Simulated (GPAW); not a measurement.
## Quasiparticle gap of InS (Pnnm) in GPAW

How does a plane-wave GW calculation on InS (Pnnm) run from the first input to the gap?

Main program and level: GPAW 26.7.0; LDA and many-body steps on it, plane waves.

The database entry behind the starting cell differs from later determinations by our own check (old, unrefined inner coordinates), so it need not match the best structure at ambient conditions.

### Step 1. The structure

It takes space group Pnnm (No. 58, orthorhombic). Conventional cell: a = 4.443 Å, b = 10.642 Å, c = 3.940 Å, α = 90.00°, β = 90.00°, γ = 90.00°. Nearest to In lie 3 S at 2.56 to 2.58 Å and 1 In at 2.80 Å. Nearest to S lie 3 In at 2.56 to 2.58 Å. Farther neighbours and most contacts between anions are not listed.

The cell and positions come from the Crystallography Open Database and are kept as given unless a step says otherwise.

### Step 2. Ground state

This step: GPAW 26.7.0; DFT, LDA, plane waves, PAW.

The ground-state density comes first.

run.py reads:

```python
import json
import numpy as np
from gpaw.mpi import world
from ase import Atoms
from gpaw import GPAW, PW, FermiDirac

atoms = Atoms(['In', 'In', 'In', 'In', 'S', 'S', 'S', 'S'],
    cell=[[4.4430000000, 0.0000000000, 0.0000000000],
      [0.0000000000, 10.6420000000, 0.0000000000],
      [0.0000000000, 0.0000000000, 3.9400000000]],
    scaled_positions=[[0.1250000000, 0.1210000000, 0.0000000000],
      [0.8750000000, 0.8790000000, 0.0000000000],
      [0.6250000000, 0.3790000000, 0.5000000000],
      [0.3750000000, 0.6210000000, 0.5000000000],
      [0.9950000000, 0.3550000000, 0.0000000000],
      [0.0050000000, 0.6450000000, 0.0000000000],
      [0.4950000000, 0.1450000000, 0.5000000000],
      [0.5050000000, 0.8550000000, 0.5000000000]],
    pbc=(True, True, True))
calc = GPAW(mode=PW(450),
    xc='LDA',
    kpts={'size': (6, 2, 6), 'gamma': True},
    occupations=FermiDirac(0.001),
    nbands=-10,
    convergence={'density': 1e-6, 'bands': -3},
    maxiter=100,
    txt='gs.txt')
atoms.calc = calc
res = {'energy': atoms.get_potential_energy()}
kpts = calc.get_ibz_k_points()
res['kpts'] = kpts
res['eigenvalues'] = [calc.get_eigenvalues(kpt=k) for k in range(len(kpts))]
res['n_electrons'] = calc.get_number_of_electrons()
calc.write('gs.gpw')

if world.rank == 0:
    with open('result.json', 'w') as f:
        json.dump(res, f, default=lambda x: x.tolist())
```

Run with:

```bash
> mpirun -n 8 gpaw python run.py
```

Numbers of over 12 decimals in the logs are rounded to 6 here.

Output:

```text
__  _  _
 | _ |_)|_||  |
 |__||  | ||/\| - 26.7.0

Input parameters:
  mode=PW(ecut=450.000000),
  convergence={'density': 1e-06, 'bands': -3},
  kpts=MonkhorstPack(size=(6, 2, 6), gamma=True),
  maxiter=100,
  nbands=-10,
  occupations=Occupations(name='fermi-dirac', width=0.001, fixmagmom=False),
  xc=XC(name='LDA')
  [... matrices ...]
Diagonalizing LCAO Hamiltonian
Converting LCAO to pw mode
        .----------.
       /|          |
      / |          |
     /  |          |
    /   |    S     |
   /    .In--------.
  /    /         I/
 *    S    In    /
 |   / S        /
 |  /          /
 | /          /
 |/In        /
 *----------*

Atoms  # Å, Bohr magnetons
|   | symbol |        x |        y |        z |    initial magnetic moments |
| 0 |     In | 0.555375 | 1.287682 | 0.000000 | ( 0.0000,  0.0000,  0.0000) |
| 1 |     In | 3.887625 | 9.354318 | 0.000000 | ( 0.0000,  0.0000,  0.0000) |
| 2 |     In | 2.776875 | 4.033318 | 1.970000 | ( 0.0000,  0.0000,  0.0000) |
| 3 |     In | 1.666125 | 6.608682 | 1.970000 | ( 0.0000,  0.0000,  0.0000) |
| 4 |      S | 4.420785 | 3.777910 | 0.000000 | ( 0.0000,  0.0000,  0.0000) |
| 5 |      S | 0.022215 | 6.864090 | 0.000000 | ( 0.0000,  0.0000,  0.0000) |
| 6 |      S | 2.199285 | 1.543090 | 1.970000 | ( 0.0000,  0.0000,  0.0000) |
| 7 |      S | 2.243715 | 9.098910 | 1.970000 | ( 0.0000,  0.0000,  0.0000) |

Unit cell  # Å
| periodic |        x |         y |        z |   lengths |    angles |
|      yes | 4.443000 |  0.000000 | 0.000000 |  4.443000 | 90.000000 |
|      yes | 0.000000 | 10.642000 | 0.000000 | 10.642000 | 90.000000 |
|      yes | 0.000000 |  0.000000 | 3.940000 |  3.940000 | 90.000000 |

Number of symmetries: 4
Symmetry operations  # r_c * U_cc + t_c -> r_c
|   | kind |            matrix            |
| 0 |  E   |  1, 0, 0,  0, 1, 0,  0, 0, 1 |
| 1 |  σ   |  1, 0, 0,  0, 1, 0,  0, 0,-1 |
| 2 |  C2  | -1, 0, 0,  0,-1, 0,  0, 0, 1 |
| 3 |  i   | -1, 0, 0,  0,-1, 0,  0, 0,-1 |

BZ-sampling:
  Number of BZ points: 72
  Number of IBZ points: 32

  Monkhorst-Pack size: [6, 2, 6]
  Monkhorst-Pack shift: [0.083333, 0.25, 0.083333]

K-points  # in reciprocal-cell coordinates
|     |                                coordinates |     weight |
|   0 | (  0.00000000,   0.00000000,   0.00000000) | 0.01388889 |
|   1 | (  0.00000000,   0.00000000,   0.16666667) | 0.02777778 |
|   2 | (  0.00000000,   0.00000000,   0.33333333) | 0.02777778 |
|   3 | (  0.00000000,   0.00000000,   0.50000000) | 0.01388889 |
|   4 | (  0.00000000,   0.50000000,   0.00000000) | 0.01388889 |
|   5 | (  0.00000000,   0.50000000,   0.16666667) | 0.02777778 |
|   6 | (  0.00000000,   0.50000000,   0.33333333) | 0.02777778 |
|   7 | (  0.00000000,   0.50000000,   0.50000000) | 0.01388889 |
|   8 | (  0.16666667,   0.00000000,   0.00000000) | 0.02777778 |
|   9 | (  0.16666667,   0.00000000,   0.16666667) | 0.05555556 |
| ... |                                            |            |
|  31 | (  0.50000000,   0.50000000,   0.50000000) | 0.01388889 |

Plane wave coefficients: 4060
Cutoff: 450.000000 eV

Spin-components: 1 (collinear spins)
Bands:           48
Projectors:      44
Spin-degeneracy: 2
Datatype:        complex128

  Storage: CPU
  Wave functions: 99_459_072 bytes (12_432_384 per core)
  Projectors: 58_017_792 bytes (7_252_224 per core)
  [... matrices ...]
Parallelization:
  kpt:    8
  domain: 1
  band:   1

Density:
  Valence electrons: 76.0
  Components: 1
  Grid points: [24 54 20]
  Charge: 0.0  # |e|

Potential:
  Grid points: [24 54 20]

species:
  In:
    name:    Indium
    Z:       49.0
    valence: 13
    core:    36
    charge:  0.0  # [|e|]
    compensation charges:
      type: gauss
      rc: 0.36  # [Å]
      lmax: 2
    cutoffs:
      filter: 2.09  # [Å]
      core: 2.48  # [Å]
    projectors
    | kind |    occ | energy [eV] | rcut [Å] |
    |   5s |  2.000 |      -8.474 |    1.185 |
    |   5p |  1.000 |      -2.700 |    1.244 |
    |   4d | 10.000 |     -18.723 |    1.148 |
    |    s |        |      18.738 |    1.185 |
    |    p |        |      24.512 |    1.244 |
    |    d |        |       8.489 |    1.148 |

    Using partial waves for In as LCAO basis

  S:
    name:    Sulfur
    Z:       16.0
    valence: 6
    core:    10
    charge:  0.0  # [|e|]
    compensation charges:
      type: gauss
      rc: 0.24  # [Å]
      lmax: 2
    cutoffs:
      filter: 1.77  # [Å]
      core: 1.66  # [Å]
    projectors
    | kind |    occ | energy [eV] | rcut [Å] |
    |   3s |  2.000 |     -17.278 |    0.974 |
    |   3p |  4.000 |      -7.106 |    0.979 |
    |    s |        |       9.933 |    0.974 |
    |    p |        |      20.105 |    0.979 |
    |    d |        |       0.000 |    0.900 |

    Using partial waves for S as LCAO basis

Reference energy: -682635.497460  # eV

eigensolver:
  PPCG
  Converge bands: -3
  niter=2

density mixing:
  MSR1-Mixer
  Pratt-step length: 0.05
  Maximum mixing coefficient: 0.75
  Old densities: 10
  SVD Regularization: 0.005
  Good broyden scale: 1.0
  Trust region scale: 1.0
  Backstep threshold: 4.0
  History deletion threshold: 6.0
  Fourier metric: weight=20.0, sigma=0.015

occupation numbers:
  Fermi-Dirac:
    width: 0.0010  # eV

poisson solver:
  ecut: 3600.000000  # eV

xc functional:
  name: None

Initialization done in: 1.487 s

convergence criteria:
- Maximum integral of absolute [dens]ity change: 1e-06 electrons / valence electron
- Maximum [total energy] change in last 3 cyles: 0.0005 eV / valence electron
- Maximum integral of absolute [eigenst]ate change: 4e-08 eV^2 / valence electron
maximum number of iterations: 100

SCF iterations
|iter     |     time |      energy | eigst |  dens |
|iter:   1|  |  -37.779838 | +0.44 |       |
|iter:   2|  |  -37.529842 | -0.56 | -1.19 |
|iter:   3|  |  -36.574138 | -1.01 | -1.24 |
|iter:   4|  |  -36.497991 | -1.64 | -1.64 |
|iter:   5|  |  -36.493384 | -2.28 | -2.11 |
|iter:   6|  |  -36.493088c| -2.78 | -2.72 |
|iter:   7|  |  -36.493104c| -3.21 | -3.25 |
|iter:   8|  |  -36.493106c| -3.61 | -3.89 |
|iter:   9|  |  -36.493107c| -3.93 | -4.47 |
|iter:  10|  |  -36.493107c| -4.28 | -5.16 |
|iter:  11|  |  -36.493107c| -4.63 | -5.59 |
|iter:  12|  |  -36.493107c| -4.96 | -5.93 |
|iter:  13|  |  -36.493107c| -5.27 | -6.75c|
|iter:  14|  |  -36.493107c| -5.61 | -7.25c|
|iter:  15|  |  -36.493107c| -5.94 | -7.76c|
|iter:  16|  |  -36.493107c| -6.17 | -8.14c|
|iter:  17|  |  -36.493107c| -6.70 | -8.39c|
|iter:  18|  |  -36.493107c| -7.31 | -8.78c|
|iter:  19|  |  -36.493107c| -7.78c| -9.24c|

Converged in 19 steps
SCF loop duration: 28.418 s (1.496 s/step)
Energy contributions relative to reference atoms: (reference = -682635.497460)
  [... matrices ...]
Energy contributions:
  Kinetic:          66.659859
  Coulomb:         -62.985507
  Zero:              0.852119
  External:          0.000000
  Xc:              -41.019578
  Entropy:          -0.000000
  Spinorbit:         0.000000
  ----------------------------
  Free energy:     -36.493107
  Extrapolated:    -36.493107

dipole moment: (0.000000, 0.000001, -51.877902)  # |e|*Ang

Fermi level: 5.704
Eigenvalues  # (at kpt = [0.000, 0.000, 0.000])
| band index |      eig [eV] | occ [0-2] |
|          0 |        -9.128 |     2.000 |
|        ... |               |           |
|         30 |         2.488 |     2.000 |
|         31 |         2.954 |     2.000 |
|         32 |         2.984 |     2.000 |
|         33 |         2.987 |     2.000 |
|         34 |         3.535 |     2.000 |
|         35 |         4.031 |     2.000 |
|         36 |         4.148 |     2.000 |
|         37 |         4.381 |     2.000 |
|         38 |         6.497 |     0.000 |
[...]
|         42 |         9.298 |     0.000 |
|         43 |         9.519 |     0.000 |
|         44 |        10.246 |     0.000 |
|         45 |        10.739 |     0.000 |
|        ... |               |           |
|         47 |        12.270 |     0.000 |

Gap: 0.923 eV
Transition (v -> c):
  (s=0, k=16, n=37, [0.33, 0.00, 0.00]) -> (s=0, k=31, n=38, [0.50, 0.50, 0.50])
Direct/indirect transitions are different
Direct gap: 1.589 eV
Transition at: (s=0, k=16, n=37, [0.33, 0.00, 0.00])
# Writing to gs.gpw (mode='')
  [... matrices ...]
```

Wall time 32 s (8 MPI ranks of Arm Neoverse V2, shared host); peak memory 1.7 GiB.

This step gave:

```yaml
total_energy: -36.49 eV
gap: 0.9230 eV
k_of_the_valence_top: 0.3333, 0, 0
k_of_the_conduction_bottom: 0.5, 0.5, 0.5
least_direct_gap: 1.589 eV
```

The gap is indirect, with the least direct gap 0.67 eV higher.

### Step 3. Bands along the symmetry lines

Levels along a band path, at the cheap level, show where the edges lie and whether the meshes to come will hold them.

run.py reads:

```python
import json
import numpy as np
from gpaw.mpi import world
from gpaw import GPAW

path = [[0.000000, 0.000000, 0.000000],
    [0.062500, 0.000000, 0.000000],
    [0.125000, 0.000000, 0.000000],
    [0.187500, 0.000000, 0.000000],
    [0.250000, 0.000000, 0.000000],
    [0.312500, 0.000000, 0.000000],
    [0.375000, 0.000000, 0.000000],
    [0.437500, 0.000000, 0.000000],
    [0.500000, 0.000000, 0.000000],
    [0.500000, 0.062500, 0.000000],
    [0.500000, 0.125000, 0.000000],
    [0.500000, 0.187500, 0.000000],
    [0.500000, 0.250000, 0.000000],
    [0.500000, 0.312500, 0.000000],
    [0.500000, 0.375000, 0.000000],
    [0.500000, 0.437500, 0.000000],
    [0.500000, 0.500000, 0.000000],
    [0.437500, 0.500000, 0.000000],
    [0.375000, 0.500000, 0.000000],
    [0.312500, 0.500000, 0.000000],
    [0.250000, 0.500000, 0.000000],
    [0.187500, 0.500000, 0.000000],
    [0.125000, 0.500000, 0.000000],
    [0.062500, 0.500000, 0.000000],
    [0.000000, 0.500000, 0.000000],
    [0.000000, 0.437500, 0.000000],
    [0.000000, 0.375000, 0.000000],
    [0.000000, 0.312500, 0.000000],
    [0.000000, 0.250000, 0.000000],
    [0.000000, 0.187500, 0.000000],
    [0.000000, 0.125000, 0.000000],
    [0.000000, 0.062500, 0.000000],
    [0.000000, 0.000000, 0.000000],
    [0.000000, 0.000000, 0.062500],
    [0.000000, 0.000000, 0.125000],
    [0.000000, 0.000000, 0.187500],
    [0.000000, 0.000000, 0.250000],
    [0.000000, 0.000000, 0.312500],
    [0.000000, 0.000000, 0.375000],
    [0.000000, 0.000000, 0.437500],
    [0.000000, 0.000000, 0.500000],
    [0.062500, 0.000000, 0.500000],
    [0.125000, 0.000000, 0.500000],
    [0.187500, 0.000000, 0.500000],
    [0.250000, 0.000000, 0.500000],
    [0.312500, 0.000000, 0.500000],
    [0.375000, 0.000000, 0.500000],
    [0.437500, 0.000000, 0.500000],
    [0.500000, 0.000000, 0.500000],
    [0.500000, 0.062500, 0.500000],
    [0.500000, 0.125000, 0.500000],
    [0.500000, 0.187500, 0.500000],
    [0.500000, 0.250000, 0.500000],
    [0.500000, 0.312500, 0.500000],
    [0.500000, 0.375000, 0.500000],
    [0.500000, 0.437500, 0.500000],
    [0.500000, 0.500000, 0.500000],
    [0.437500, 0.500000, 0.500000],
    [0.375000, 0.500000, 0.500000],
    [0.312500, 0.500000, 0.500000],
    [0.250000, 0.500000, 0.500000],
    [0.187500, 0.500000, 0.500000],
    [0.125000, 0.500000, 0.500000],
    [0.062500, 0.500000, 0.500000],
    [0.000000, 0.500000, 0.500000],
    [0.000000, 0.437500, 0.500000],
    [0.000000, 0.375000, 0.500000],
    [0.000000, 0.312500, 0.500000],
    [0.000000, 0.250000, 0.500000],
    [0.000000, 0.187500, 0.500000],
    [0.000000, 0.125000, 0.500000],
    [0.000000, 0.062500, 0.500000],
    [0.000000, 0.000000, 0.500000],
    [0.500000, 0.000000, 0.000000],
    [0.500000, 0.000000, 0.062500],
    [0.500000, 0.000000, 0.125000],
    [0.500000, 0.000000, 0.187500],
    [0.500000, 0.000000, 0.250000],
    [0.500000, 0.000000, 0.312500],
    [0.500000, 0.000000, 0.375000],
    [0.500000, 0.000000, 0.437500],
    [0.500000, 0.000000, 0.500000],
    [0.000000, 0.500000, 0.000000],
    [0.000000, 0.500000, 0.062500],
    [0.000000, 0.500000, 0.125000],
    [0.000000, 0.500000, 0.187500],
    [0.000000, 0.500000, 0.250000],
    [0.000000, 0.500000, 0.312500],
    [0.000000, 0.500000, 0.375000],
    [0.000000, 0.500000, 0.437500],
    [0.000000, 0.500000, 0.500000],
    [0.500000, 0.500000, 0.000000],
    [0.500000, 0.500000, 0.062500],
    [0.500000, 0.500000, 0.125000],
    [0.500000, 0.500000, 0.187500],
    [0.500000, 0.500000, 0.250000],
    [0.500000, 0.500000, 0.312500],
    [0.500000, 0.500000, 0.375000],
    [0.500000, 0.500000, 0.437500],
    [0.500000, 0.500000, 0.500000]]
calc = GPAW('gs.gpw').fixed_density(kpts=path,
    symmetry='off',
    nbands=48,
    convergence={'bands': 44},
    txt='bands.txt')
res = {}
kpts = calc.get_ibz_k_points()
res['kpts'] = kpts
res['eigenvalues'] = [calc.get_eigenvalues(kpt=k) for k in range(len(kpts))]
res['n_electrons'] = calc.get_number_of_electrons()

if world.rank == 0:
    with open('result.json', 'w') as f:
        json.dump(res, f, default=lambda x: x.tolist())
```

Run with:

```bash
> mpirun -n 8 gpaw python run.py
```

Output:

```text
Diagonalizing LCAO Hamiltonian
Converting LCAO to pw mode
convergence criteria:
- Maximum integral of absolute [eigenst]ate change: 4e-08 eV^2 / valence electron
maximum number of iterations: 100

SCF iterations
|iter     |     time |      energy | eigst |  dens |
|iter:   1|  |             | +0.45 |       |
|iter:   2|  |             | -0.54 |       |
|iter:   3|  |             | -1.42 |       |
[...]
|iter:  14|  |             | -6.93 |       |
|iter:  15|  |             | -7.27 |       |
|iter:  16|  |             | -7.58c|       |
SCF steps: 16
  __  _  _
 | _ |_)|_||  |
 |__||  | ||/\| - 26.7.0

Input parameters:
  mode=PW(ecut=450.000000),
  convergence={'bands': 44},
  gpts=array([24, 54, 20]),
  kpts=KPoints(kpts=array([[0.    , 0.    , 0.    ],
         [0.0625, 0.    , 0.    ],
         [0.125 , 0.    , 0.    ],
         [0.1875, 0.    , 0.    ],
         [0.25  , 0.    , 0.    ],
         [0.3125, 0.    , 0.    ],
         [0.375 , 0.    , 0.    ],
[...]
[0.5   , 0.0625, 0.    ],
[...]
[0.5   , 0.1875, 0.    ],
[...]
[0.5   , 0.3125, 0.    ],
[...]
[0.    , 0.    , 0.0625],
[...]
[0.    , 0.    , 0.1875],
[...]
[0.    , 0.    , 0.3125],
[...]
[0.1875, 0.5   , 0.5   ],
[...]
[0.0625, 0.5   , 0.5   ],
[...]
[0.    , 0.1875, 0.5   ],
[...]
[0.    , 0.0625, 0.5   ],
[...]
[0.5   , 0.5   , 0.25  ],
         [0.5   , 0.5   , 0.3125],
         [0.5   , 0.5   , 0.375 ],
         [0.5   , 0.5   , 0.4375],
         [0.5   , 0.5   , 0.5   ]])),
  maxiter=100,
  nbands=48,
  occupations=Occupations(name='fermi-dirac', width=0.001, fixmagmom=False),
  parallel={},
  symmetry=Symmetry(point_group=False, time_reversal=False),
  xc=XC(name='LDA')
```

Elapsed: 69 s, on 8 MPI ranks; peak memory 2.1 GiB.

Numbers from this step:

```
gap                        : 0.5102 eV
k of the valence top       : 0.375, 0, 0
k of the conduction bottom : 0, 0.3125, 0
least direct gap           : 1.285 eV
```

The gap is 0.510 eV, −0.413 eV from the run before at this level.

The electronic bands at the labelled points (eV, zero at the top of the highest filled band):

| point | band 35 | band 36 | band 37 | band 38 | band 39 | band 40 | band 41 | band 42 |
| --- | --- | --- | --- | --- | --- | --- | --- | --- |
| Γ | -1.88 | -1.39 | -1.27 | -1.04 | 1.08 | 2.23 | 2.98 | 3.25 |
| halfway | -1.32 | -1.29 | -1.18 | -0.53 | 1.75 | 2.19 | 2.70 | 3.01 |
| X | -0.86 | -0.86 | -0.36 | -0.36 | 1.68 | 1.68 | 2.90 | 2.90 |
| halfway | -1.18 | -1.18 | -0.27 | -0.27 | 1.65 | 1.65 | 2.86 | 2.86 |
| S | -1.61 | -1.61 | -0.21 | -0.21 | 1.59 | 1.59 | 2.93 | 2.93 |
| halfway | -1.48 | -1.48 | -0.62 | -0.62 | 1.36 | 1.36 | 2.74 | 2.74 |
| Y | -1.51 | -1.51 | -1.19 | -1.19 | 0.86 | 0.86 | 3.36 | 3.36 |
| halfway | -1.74 | -1.46 | -1.33 | -0.78 | 0.58 | 1.75 | 3.17 | 3.64 |
| Γ | -1.88 | -1.39 | -1.27 | -1.04 | 1.08 | 2.23 | 2.98 | 3.25 |
| halfway | -1.56 | -1.32 | -1.25 | -1.06 | 2.09 | 2.32 | 2.52 | 3.27 |
| Z | -1.19 | -1.19 | -0.98 | -0.98 | 1.78 | 1.78 | 2.65 | 2.65 |
| halfway | -1.98 | -1.98 | -1.36 | -1.36 | 2.23 | 2.23 | 2.73 | 2.73 |
| U | -2.70 | -2.70 | -2.07 | -2.07 | 1.94 | 1.94 | 3.69 | 3.69 |
| halfway | -2.53 | -2.53 | -1.63 | -1.63 | 1.40 | 1.40 | 3.77 | 3.77 |
| R | -2.84 | -2.84 | -1.09 | -1.09 | 0.81 | 0.81 | 3.86 | 3.86 |
| halfway | -1.84 | -1.84 | -1.18 | -1.18 | 1.36 | 1.36 | 3.07 | 3.07 |
| T | -1.41 | -1.41 | -0.94 | -0.94 | 1.73 | 1.73 | 2.59 | 2.59 |
| halfway | -1.29 | -1.29 | -0.96 | -0.96 | 1.79 | 1.79 | 2.57 | 2.57 |
| Z | -1.19 | -1.19 | -0.98 | -0.98 | 1.78 | 1.78 | 2.65 | 2.65 |
| jump to X | -0.86 | -0.86 | -0.36 | -0.36 | 1.68 | 1.68 | 2.90 | 2.90 |
| halfway | -1.52 | -1.52 | -0.98 | -0.98 | 2.21 | 2.21 | 3.28 | 3.28 |
| U | -2.70 | -2.70 | -2.07 | -2.07 | 1.94 | 1.94 | 3.69 | 3.69 |
| jump to Y | -1.51 | -1.51 | -1.19 | -1.19 | 0.86 | 0.86 | 3.36 | 3.36 |
| halfway | -1.69 | -1.69 | -0.81 | -0.81 | 1.42 | 1.42 | 3.08 | 3.08 |
| T | -1.41 | -1.41 | -0.94 | -0.94 | 1.73 | 1.73 | 2.59 | 2.59 |
| jump to S | -1.61 | -1.61 | -0.21 | -0.21 | 1.59 | 1.59 | 2.93 | 2.93 |

### Step 4. Empty states on the mesh, 4×2×4 mesh, 159 bands

The sums over transitions need many empty states on a uniform mesh; this step solves for them.

run.py reads:

```python
import json
import numpy as np
from gpaw.mpi import world
from gpaw import GPAW

calc = GPAW('gs.gpw').fixed_density(kpts={'size': (4, 2, 4), 'gamma': True},
    nbands=185,
    convergence={'bands': 159},
    txt='nscf.txt')
calc.write('full.gpw', mode='all')
res = {}
kpts = calc.get_ibz_k_points()
res['kpts'] = kpts
res['eigenvalues'] = [calc.get_eigenvalues(kpt=k) for k in range(len(kpts))]
res['n_electrons'] = calc.get_number_of_electrons()

if world.rank == 0:
    with open('result.json', 'w') as f:
        json.dump(res, f, default=lambda x: x.tolist())
```

Run with:

```bash
> mpirun -n 8 gpaw python run.py
```

Output:

```text
Diagonalizing LCAO Hamiltonian
Converting LCAO to pw mode
convergence criteria:
- Maximum integral of absolute [eigenst]ate change: 4e-08 eV^2 / valence electron
maximum number of iterations: 100

SCF iterations
|iter     |     time |      energy | eigst |  dens |
|iter:   1|  |             | +3.64 |       |
|iter:   2|  |             | +2.41 |       |
|iter:   3|  |             | +1.36 |       |
[...]
|iter:  13|  |             | -6.66 |       |
|iter:  14|  |             | -7.08 |       |
|iter:  15|  |             | -7.54c|       |
SCF steps: 15
  __  _  _
 | _ |_)|_||  |
 |__||  | ||/\| - 26.7.0

Input parameters:
  mode=PW(ecut=450.000000),
  convergence={'bands': 159},
  gpts=array([24, 54, 20]),
  kpts=MonkhorstPack(size=(4, 2, 4), gamma=True),
  maxiter=100,
  nbands=185,
  occupations=Occupations(name='fermi-dirac', width=0.001, fixmagmom=False),
  parallel={},
  xc=XC(name='LDA')
# Writing to full.gpw (mode='all')
  [... matrices ...]

timing:  # [seconds]
  Total: 0.215  # ━━━━━━━━━━━━━━━━━━━━━━━━━━━━━━━━━━━━━━━━━━━━━━━━━━━━━━━━━━━
```

The job ended after 77 s (8 MPI ranks; peak memory 1.8 GiB; 9.3 min of CPU time).

This step gave:

- gap: 1.027 eV
- k of the valence top: 0.5, 0.5, 0
- k of the conduction bottom: 0.5, 0.5, 0.5
- least direct gap: 1.806 eV
- k points computed: 18
- lowest point of the top converged band, above the valence top: 36.20 eV

On this mesh the gap is 1.027 eV. The earlier step found 0.923 eV, so this mesh misses an edge.

[end of part 1 of 2]

[Paths, hosts, dates, memory and timing lines, banners, echoed tables and standing remarks are left out of the program output.]

[Logs are printed without paths, hosts, clocks, repeated set-up lines and the standing remarks that a program may print on its own settings, such as how far it seeks lower states.]

[Runs of the session that timed out or met a known fault of the program may be left out.]

[Hosts, paths, dates, database ids (printed as entryN), source tags and the programs' standing remarks are cut or masked in the printed files.]
